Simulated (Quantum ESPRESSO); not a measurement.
Computed O K edges (Quantum ESPRESSO XSpectra, LDA, excited-electron core hole (neutral cell), supercells with 5.8 to 7.0 Å between holes, Lorentzian half width 0.4 eV up to 4 eV, rising linearly to 1.75 eV at 25 eV (folded afterwards from narrower runs)) of these absorbers are given in random order:
A. Ca3GeO (Pm-3m): 6 Ca at 2.36 Å (octahedral, site symmetry m-3m)
B. Ti6O (P-31m): 6 Ti at 2.08 Å (octahedral, site symmetry -3m)
C. SrMoO3 (Pm-3m): 2 Mo at 2.04 Å (linear, site symmetry 4/mmm)

Energy from 525.7 eV of photon energy (total-energy differences, less 8.8 eV, the free-atom term for the hole's spin); mean of 1 over the first 20 eV. In the free atom LDA prices this hole about 4 eV below PBE, which is itself good to a few eV.

```csv
E (eV),spectrum 1,spectrum 2,spectrum 3
-2.0,0.08,0.09,0.06
-1.5,0.10,0.12,0.07
-1.0,0.13,0.19,0.09
-0.5,0.19,0.36,0.11
0.0,0.31,0.75,0.14
0.5,0.78,0.93,0.20
1.0,1.43,0.75,0.33
1.5,1.68,0.66,0.64
2.0,1.49,0.93,1.15
2.5,1.37,1.32,1.98
3.0,1.12,1.93,2.76
3.5,1.23,2.27,2.46
4.0,1.83,2.19,1.91
4.5,2.56,2.04,2.04
5.0,2.24,1.63,1.77
5.5,1.87,1.22,1.28
6.0,1.24,0.90,1.08
6.5,0.89,0.73,0.89
7.0,0.98,0.73,0.80
7.5,1.11,0.85,0.69
8.0,0.89,0.94,0.59
8.5,0.63,1.02,0.53
9.0,0.49,1.08,0.51
9.5,0.47,1.16,0.55
10.0,0.50,1.24,0.67
10.5,0.55,1.24,0.81
11.0,0.58,1.12,0.95
11.5,0.63,0.97,1.09
12.0,0.69,0.82,1.10
12.5,0.72,0.69,0.96
13.0,0.76,0.60,0.82
13.5,0.82,0.56,0.75
14.0,0.88,0.57,0.73
14.5,0.90,0.61,0.72
15.0,0.88,0.69,0.72
15.5,0.85,0.77,0.75
16.0,0.82,0.82,0.77
16.5,0.78,0.86,0.79
17.0,0.75,0.87,0.79
17.5,0.74,0.83,0.79
18.0,0.74,0.78,0.78
18.5,0.74,0.71,0.77
19.0,0.74,0.65,0.76
19.5,0.76,0.59,0.75
20.0,0.80,0.55,0.72
20.5,0.85,0.52,0.69
21.0,0.89,0.50,0.67
21.5,0.90,0.48,0.67
22.0,0.88,0.48,0.69
22.5,0.86,0.50,0.71
23.0,0.85,0.52,0.73
23.5,0.84,0.54,0.74
24.0,0.83,0.58,0.75
24.5,0.80,0.61,0.75
25.0,0.77,0.64,0.74
25.5,0.74,0.68,0.73
26.0,0.71,0.72,0.72
26.5,0.70,0.76,0.70
27.0,0.70,0.80,0.69
27.5,0.70,0.83,0.67
28.0,0.69,0.86,0.65
28.5,0.68,0.88,0.64
29.0,0.67,0.91,0.63
29.5,0.66,0.92,0.63
30.0,0.66,0.93,0.64
30.5,0.65,0.92,0.64
31.0,0.65,0.90,0.64
31.5,0.64,0.86,0.64
32.0,0.63,0.81,0.64
```

Q: Which spectrum belongs to which crystal?

Spectrum 1 is A (rising edge 526.2 eV, maxima 0.8 eV (1.69) and 4.0 eV (2.58) above its zero). Spectrum 2 is C (rising edge 525.6 eV, maxima 0.3 eV (0.98), 3.6 eV (2.29) and 10.3 eV (1.26) above its zero). Spectrum 3 is B (rising edge 527.2 eV, maxima 1.7 eV (2.80) and 3.2 eV (2.07) above its zero). After the best relative shift (up to 4 eV allowed) the most alike pair, SrMoO3 (Pm-3m) and Ti6O (P-31m), differs by 31 % r.m.s., the least alike, Ti6O (P-31m) and Ca3GeO (Pm-3m), by 41 %. Between 0 and 20 eV on the axis shown, these two part most near 3.2 eV, where Ti6O (P-31m) is higher by 1.7. The rising edges span 1.6 eV, lowest for SrMoO3 (Pm-3m).

 Lifetime broadening is put in by hand, and intensities beyond about 20 eV depend on it. No gap over 0.35 eV is found on the unit cell's mesh (right for a metal, a fault of the functional for a small-gap or correlated insulator) in Ca3GeO (Pm-3m), Ti6O (P-31m) and SrMoO3 (Pm-3m). Some cells keep the holes under 6.5 Å apart, so shapes are probably not fully converged. The structures are entries of the Crystallography Open Database and the Materials Project (computed), used as given.

Measured cost of this study's runs, whether or not they are used above (LDA), on shared hosts:

| program | run | formula | atoms | k-mesh | cutoff | core hole | hardware | runs | wall time |
| --- | --- | --- | --- | --- | --- | --- | --- | --- | --- |
| Quantum ESPRESSO's pw.x | SCF | SrMoO3 | 5 | 7×7×7 | 50 Ry | – | 4 MPI ranks of Arm Neoverse V2 | 1 | 21 s |
| Quantum ESPRESSO's pw.x | SCF | SrMoO3 | 10 | 6×6×6 | 50 Ry | various | 4 MPI ranks of Arm Neoverse V2 | 3 | 55 to 89 s each |
| Quantum ESPRESSO's ld1.x | pseudopotential | SrMoO3 | 10 | – | – | XCH | 1 thread of Arm Neoverse V2 | 1 | 0.62 s |
| Quantum ESPRESSO's xspectra.x | absorption spectrum | SrMoO3 | 10 | 7×7×7 | 50 Ry | XCH | 4 MPI ranks of Arm Neoverse V2 | 1 | 6.5 min |
| Quantum ESPRESSO's pw.x | SCF | Ti6O | 7 | 6×6×6 | 52 Ry | – | 8 MPI ranks of AMD EPYC 9B45 (Zen 5) | 1 | 13 s |
| Quantum ESPRESSO's pw.x | SCF | Ti6O | 21 | 4×4×4 | 52 Ry | various | 8 MPI ranks of AMD EPYC 9B45 (Zen 5) | 3 | 86 s to 2 min each |
| Quantum ESPRESSO's ld1.x | pseudopotential | Ti6O | 21 | – | – | XCH | 1 thread of AMD EPYC 9B45 (Zen 5) | 1 | 0.65 s |
| Quantum ESPRESSO's xspectra.x | absorption spectrum | Ti6O | 21 | 5×5×5 | 52 Ry | XCH | 8 MPI ranks of AMD EPYC 9B45 (Zen 5) | 1 | 6.8 min |
| Quantum ESPRESSO's pw.x | SCF | Ca3GeO | 5 | 6×6×6 | 50 Ry | – | 4 MPI ranks of Arm Neoverse V1 | 1 | 22 s |
| Quantum ESPRESSO's pw.x | SCF | Ca3GeO | 10 | 5×5×5 | 50 Ry | various | 4 MPI ranks of Arm Neoverse V1 | 3 | 59 to 60 s each |
| Quantum ESPRESSO's ld1.x | pseudopotential | Ca3GeO | 10 | – | – | XCH | 1 thread of Arm Neoverse V1 | 1 | 0.65 s |
| Quantum ESPRESSO's xspectra.x | absorption spectrum | Ca3GeO | 10 | 6×6×6 | 50 Ry | XCH | 4 MPI ranks of Arm Neoverse V1 | 1 | 3.4 min |

Each time is that of one step. Some steps read the files of earlier runs, which need not all be listed here.

[Logs are printed without paths, hosts, clocks, repeated set-up lines and the standing remarks that a program may print on its own settings, such as how far it seeks lower states.]

[Hosts, paths, dates, database ids (printed as entryN), source tags and the programs' standing remarks are cut or masked in the printed files.]

[This study's Quantum ESPRESSO runs used version 7.5.]
